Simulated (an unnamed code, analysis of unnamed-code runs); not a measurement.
**Formation energy and levels of the vacancy V_H in AlH3 (R-3c)**

Charge states of V_H in AlH3 (R-3c), set against the band edges. Model: a cell of 64 host atoms with 1 H taken out.

Program: the unnamed code. Level of theory: place-levels on r2SCAN runs: charge-transition levels and formation energies with image-charge correction and potential alignment at the atomic sites. Results are calculated unless marked as measured.

## 1. Starting point

The cell holds 63 atoms: 16 Al and 47 H. Cell: a = 9.364 Å, b = 9.364 Å, c = 9.364 Å, α = 56.5°, β = 56.5°, γ = 56.5°. It derives from AlH3 (space group R-3c). Nearest the centre at fractional (0.375, 0.561, 0.689): Al57 at 1.71 Å, Al25 at 1.71 Å, H13 at 2.41 Å, H30 at 2.41 Å, H23 at 2.41 Å, H28 at 2.41 Å, H42 at 2.42 Å, H31 at 2.42 Å.

Known beforehand: the electronic dielectric constant, (4.62, 4.62, 4.82), and the static one, (11.29, 11.29, 13.67), computed on the host (DFPT, PBEsol, on the r2SCAN cell), and a cell off the functional's own equilibrium shifts the ionic part.

The cell's shortest repeat is 8.9 Å.

## 2. Charge states

Levels follow from differences of total energies between charge states, each relaxed by itself.

Random displacements of about 0.05 Å break the site symmetry at the start, so that the relaxation can reach a distorted minimum if there is one. Forces are taken at the zone centre alone. The cell holds 1 electron fewer than the neutral one, with a uniform background that keeps it neutral on the whole.

The sampling was tested on the host first: at the k-points planned (1x1x1 Gamma-centred) its energy lies 0.024 eV an atom from the dense-mesh value, so the final energies take a denser sampling.

One of the inputs; charge, spin and start change from state to state.

qp1.relax_smeared/input.yaml

```yaml
crystal:
  lattice:
    - [4.43282735, 2.5592941, 7.84086127]
    - [-4.43282735, 2.5592941, 7.84086127]
    - [0.0, -5.11858809, 7.8408613]
  atoms:
    - { symbol: Al, position: [0.25, 0.25, 0.25] }
    - { symbol: Al, position: [0.0, 0.0, 0.0] }
    - { symbol: H, position: [0.18866411, 0.375, 0.06133589] }
[... 5 atom lines left out ...]
    - { symbol: Al, position: [0.25, 0.25, 0.75] }
[... 3 atom lines left out ...]
    - { symbol: H, position: [0.43866411, 0.31133589, 0.625] }
    - { symbol: H, position: [0.125, 0.43866411, 0.81133589] }
[... 3 atom lines left out ...]
    - { symbol: Al, position: [0.0, 0.5, 0.0] }
[... 4 atom lines left out ...]
    - { symbol: H, position: [0.31133589, 0.625, 0.43866411] }
[... 1 atom line left out ...]
    - { symbol: Al, position: [0.25, 0.75, 0.75] }
[... 1 atom line left out ...]
    - { symbol: H, position: [0.18866411, 0.875, 0.56133589] }
    - { symbol: H, position: [0.43866411, 0.81133589, 0.625] }
    - { symbol: H, position: [0.125, 0.93866411, 0.81133589] }
    - { symbol: H, position: [0.31133589, 0.625, 0.93866411] }
    - { symbol: H, position: [0.06133589, 0.68866411, 0.875] }
[... 5 atom lines left out ...]
    - { symbol: H, position: [0.625, 0.43866411, 0.31133589] }
[... 2 atom lines left out ...]
    - { symbol: Al, position: [0.75, 0.25, 0.75] }
[... 1 atom line left out ...]
    - { symbol: H, position: [0.68866411, 0.375, 0.56133589] }
[... 2 atom lines left out ...]
    - { symbol: H, position: [0.625, 0.43866411, 0.81133589] }
[... 1 atom line left out ...]
    - { symbol: H, position: [0.56133589, 0.18866411, 0.875] }
[... 1 atom line left out ...]
    - { symbol: Al, position: [0.5, 0.5, 0.0] }
[... 5 atom lines left out ...]
    - { symbol: H, position: [0.56133589, 0.68866411, 0.375] }
[... 1 atom line left out ...]
    - { symbol: Al, position: [0.5, 0.5, 0.5] }
[... 5 atom lines left out ...]
    - { symbol: H, position: [0.56133589, 0.68866411, 0.875] }
  host:
    repeats: [2, 2, 2]
    atoms:
      - { symbol: Al, position: [0.5, 0.5, 0.5] }
      - { symbol: Al, position: [0.0, 0.0, 0.0] }
      # ... 6 more atoms of the perfect host
total_charge: 1
basis:
  ecutwfc: 500
  xc_grid: 2
hamiltonian:
  xc: r2scan
kpoints:
  mp_grid: { grid: [1, 1, 1] }
scf:
  occupations: { method: fermi_dirac, width: 0.01 }
  max_iter: 60
output:
  forces: true
  charged_corrections:
    epsilon: [4.62, 4.62, 4.82]
    static_epsilon: [11.29, 11.29, 13.67]
    defect_position: [0.375, 0.561336, 0.688664]
relax:
  f_tol: 0.01
  max_steps: 80
  random_displacement: { amplitude: 0.05, seed: 8960 }
checkpoint:
  write: "../qp1.relax_smeared.run"
  compress: false
  write_wavefunctions: true
  write_every: 100000
```

Command:

```sh
dft run input.yaml --threads 4 --pin off --max-ram 7536MiB --backend cpu --events-out ev --progress --plain --runs-dir out
```

Defect states can disperse in a cell of this size, so the energy is taken again at a 2×2×2 shifted mesh, on the relaxed structure.

The run of this state that the levels use, under r2SCAN:

qp1.point/input.yaml

```yaml
crystal:
  checkpoint: "../qp1.relax_smeared.run"
  host: checkpoint
total_charge: 1
basis:
  ecutwfc: 500
  xc_grid: 2
hamiltonian:
  xc: r2scan
kpoints:
  mp_grid: { grid: [2, 2, 2], shift: [0.5, 0.5, 0.5] }
scf:
  occupations: { method: fermi_dirac, width: 0.01 }
  max_iter: 60
output:
  forces: true
  eigenvalues: true
  charged_corrections:
    epsilon: [4.62, 4.62, 4.82]
    static_epsilon: [11.29, 11.29, 13.67]
    defect_position: [0.375, 0.561336, 0.688664]
  eigenstates: { localisation: true }
  populations: true
  band_densities: [{ bands: [v1, v1] }, { bands: [c1, c1] }]
  write_density: true
  write_potential: true
  volumetric_format: npy
checkpoint:
  read: "../qp1.relax_smeared.run"
  write: "../qp1.point.run"
  compress: false
  write_wavefunctions: false
  write_every: 100000
```

Relaxations under r2SCAN at the zone centre alone; times on 4 threads of Arm Neoverse V2, shared host:

```
charge  moment (μB)  occupations    outcome  steps  largest displacement against the far atoms (Å)  time
     0            1  fermi-dirac  converged      5                                            0.08  46 s
    +1            0  fermi-dirac  converged      6                                            0.33  20 s
```

Single points under r2SCAN at a 2×2×2 shifted mesh; times on 4 threads of Arm Neoverse V2, shared host:

```csv
charge,moment (μB),occupations,outcome,time
0,1,fermi-dirac,converged,64 s
+1,0,fermi-dirac,converged,20 s
```

Distances (Å) from the ideal centre to the nearest atoms after relaxation with r2SCAN:

| charge | moment (μB) | 1. | 2. | 3. | 4. | 5. | 6. |
| --- | --- | --- | --- | --- | --- | --- | --- |
| 0 | 1 | Al 1.66 | Al 1.66 | H 2.35 | H 2.35 | H 2.38 | H 2.39 |
| +1 | 0 | Al 2.03 | Al 2.03 | H 2.30 | H 2.31 | H 2.34 | H 2.34 |

## 3. place-levels, r2SCAN

A charged cell interacts with its images and the background, and its potential has another zero than the host's. place-levels removes the first by a point-charge model, screened by the static dielectric constant since the ions have relaxed around the charge, and the second by comparing potentials at atoms far from the defect.

The host is a run of the defect-free crystal in the same cutoffs, grids and k-points, so that basis and sampling errors cancel in part in the differences. The host is run in a cell of 8 atoms on a matching mesh. Its band edges are searched through the zone by a band path, so the gap is smaller than, or equal to, that on the mesh. Chemical potentials are energies per atom of H (H2 molecule), run with the same functional and cutoff.

levels.point.yaml

```yaml
host:
  run: host.point.run
states: [q0_M1.point.run, qp1.point.run]
geometry_from:
  q0_M1.point.run: q0_M1.relax_smeared.run
  qp1.point.run: qp1.relax_smeared.run
  host.point.run: host.relax.run
chemical_potentials:
  H:
    energy: -15.945667
    dataset: "<sha256 of the dataset>"
epsilon: [4.62, 4.62, 4.82]
static_epsilon: [11.29, 11.29, 13.67]
vertical:
  - { from: qp1.point.run, to: qp1.point_neutral.run }
```

Command:

```sh
dft place-levels levels.point.yaml -- --threads 4 --pin off --max-ram 7536MiB
```

Numbers of over 12 decimals in the logs are rounded to 6 here.

The program printed:

```text
[... repeated set-up lines and file paths are left out, and long positions are rounded to six places ...]
(+1/0) 2.803 eV above the valence edge, 0.236 eV under the conduction edge
formation energy of charge +1: -1.408 eV with the Fermi level at the valence edge
formation energy of charge 0: +1.395 eV with the Fermi level at the valence edge
vertical +1 to 0: no energy, since no alignment is typed
  the change from vertical[0].from (qp1.point.run) to vertical[0].to (qp1.point_neutral.run): by its potential at epsilon [4.62, 4.62, 4.82] it stands at 0.375 0.611 0.639, with an rms radius of about 2.3 Å (1.3 1.3 1.3 Å across the planes of the cell's [...]
  edges by r2scan, gap 3.039 eV; the host is sampled to repeats of 17.73 Å
  the defect's cells are sampled to repeats of 17.73 Å, like sampling
  charge +1: -9402.6190 eV with its correction of +0.157 eV, at epsilon [11.29, 11.29, 13.67], aligned at sites: -0.0562 eV, mean over 4 atomic sites at or beyond 4.43 Å from the defect at [0.3750, 0.5613, 0.6887], with +0.000000 for the charge's moments and [...]
  charge 0: +0.000 eV for its dipole among its images, +0.000 omitted
  of states[1] (qp1.point.run): it parts from the run at its places by a charge that spreads by about 1.3 Å along one vector (1.3 Å or more is wide), by its potential at epsilon [4.62, 4.62, 4.82], taken for that of held ions (one typed too small widens it), [...]
  of states[0] (q0_M1.point.run): its alignment with the host at atomic sites is doubtful: the cell is too small to show whether the defect's potential has decayed: take a larger one; stability_check_not_made
  of vertical[0].from (qp1.point.run): it parts from the run at its places by a charge that spreads by about 1.3 Å along one vector (1.3 Å or more is wide), by its potential at epsilon [4.62, 4.62, 4.82], taken for that of held ions (one typed too small [...]
  of vertical[0].to (qp1.point_neutral.run): its moments are held at its close (magnetization.spin_locking), by a field of 0.067 eV a Bohr magneton, and its energy and levels are of the state that this holds: a run that lets them go can end lower; [...]
```

Run time: 0.18 s. Hardware: 4 threads of Arm Neoverse V2, shared host.

Levels between the charges placed, in eV above the valence top:

|  | gap (eV) | (+1/0) |
| --- | --- | --- |
| r2SCAN | 3.04 | 2.80 |

Corrections by state:

| charge | moment (μB) | image terms and alignment (eV) | band filling (eV) | ε used | over the lowest of its charge, as the program ranks them, band filling apart (eV) |
| --- | --- | --- | --- | --- | --- |
| +1 | 0.0 | 0.157 | - | principal values (11.29, 11.29, 13.67) | 0.000 |
| 0 | 1.0 | 0.000 | - | - | 0.000 |

The charged structures listed were also run neutral, and place-levels reads from each pair, by the potential or the spins, how wide the charge is by which they differ; that can be the carrier of either run.

| charge | rms radius (Å) | spread where it is widest against the cell (Å) | wide from (Å) | reading |
| --- | --- | --- | --- | --- |
| +1 | 2.3 | 1.34 | 1.26 | wide |

The neutral runs of these pairs need not share the spin of the lowest neutral state, and very wide values only mean spread over the cell.

From the program's caveats on the states, each cut to its opening words:

- charge +1: it parts from the run at its places by a charge that spreads by about 1.3 Å along one vector (1.3 Å or more is wide), by its potential at epsilon [4.62, 4.62, [...]
- charge +1, 0 (1 μB): its alignment with the host at atomic sites is doubtful: the cell is too small to show whether the defect's potential has decayed: take a larger one
- charge +1: its alignment with the host at atomic sites is doubtful: the bonds of the host's hydrogens, which are not read, differ in the charged cell from the host's by [...]
- charge 0 (1 μB): flagged: stability check not made

Chemical potentials of the elements' reference phases, run alike. Formation energy by charge state (elemental references; gap 3.04 eV):

| charge | at valence top (eV) | at conduction bottom (eV) | correction included (eV) |
| --- | --- | --- | --- |
| +1 | -1.41 | 1.63 | 0.16 |
| 0 | 1.40 | 1.40 | 0.00 |

| Fermi level (eV) | lowest formation energy (eV) |
| --- | --- |
| 0.00 | -1.41 |
| 0.28 | -1.13 |
| 0.55 | -0.86 |
| 0.83 | -0.58 |
| 1.10 | -0.30 |
| 1.38 | -0.03 |
| 1.66 | 0.25 |
| 1.93 | 0.53 |
| 2.21 | 0.80 |
| 2.49 | 1.08 |
| 2.76 | 1.35 |
| 3.04 | 1.40 |

## 4. Effect of the sampling

The relaxations' own energies give the levels at their sampling, for comparison.

levels.relax_mesh.yaml

```yaml
host:
  run: host.relax.run
states: [q0_M1.relax_smeared.run, qp1.relax_smeared.run]
chemical_potentials:
  H:
    energy: -15.945667
    dataset: "<sha256 of the dataset>"
```

Command:

```sh
dft place-levels levels.relax_mesh.yaml -- --threads 4 --pin off --max-ram 7536MiB
```

The program printed:

```text
(+1/0) 2.868 eV above the valence edge, 0.152 eV under the conduction edge
formation energy of charge +1: -1.398 eV with the Fermi level at the valence edge
formation energy of charge 0: +1.470 eV with the Fermi level at the valence edge
  edges by r2scan, gap 3.020 eV; the host is sampled to repeats of 8.87 Å
[... the lines on each state left out ...]
```

The job ended after 0.07 s (4 threads).

Levels between neighbouring charges, in eV above the valence top:

|  | gap (eV) | (+1/0) |
| --- | --- | --- |
| the zone centre alone | 3.02 | 2.87 |
| a 2×2×2 shifted mesh | 3.04 | 2.80 |

Going from the zone centre alone to a 2×2×2 shifted mesh moves the levels that carry no band-filling term by up to 0.06 eV and formation energies against the elements by up to 0.08 eV.

## 5. Summary of results

```yaml
gap_of_the_host: 3.04 eV (r2SCAN)
level_plus_1_over_0: 2.80 eV above the valence top
lowest_of_the_charges_placed_just_above_the_valence_top_0p02_ev: +1
lowest_of_the_charges_placed_just_below_the_conduction_bottom_0p02_ev: 0
lowest_formation_energy_at_mid_gap_of_the_charges_run_elemental_references: 0.11 eV
```

What this shows: Of the charges placed (0 and +1), the lowest changes at 2.80 eV (+1/0) above the valence top, in a gap of 3.04 eV. Charges above +1 and below 0 were not placed, so these runs say nothing of levels that involve them. States placed: +1 at 0 μB; 0 at 1 μB. Other spin states or structures, where not listed, weren't placed. Going from the zone centre alone to a 2×2×2 shifted mesh moves the levels that carry no band-filling term by up to 0.06 eV and formation energies against the elements by up to 0.08 eV. The program doubts the alignment of potentials for at least one state, a sign that the cell is small. Keep in mind: the images are only 8.9 Å apart; r2SCAN makes the gap too small and tends to spread out bound carriers.

[Logs are printed without paths, hosts, clocks, repeated set-up lines and the standing remarks that a program may print on its own settings, such as how far it seeks lower states.]

[Hosts, paths, dates, database ids (printed as entryN), source tags and the programs' standing remarks are cut or masked in the printed files.]

[Where a table of states has a column of steps, it counts the stored structures, which are thinned; the runs took as many ionic steps or more.]

[A defect's name tells the site on which it was built; relaxed atoms can leave that site.]

[For some hosts the program warned that the k-mesh of the response run may be too coarse for force constants and the static dielectric constant; such warnings are not shown here.]
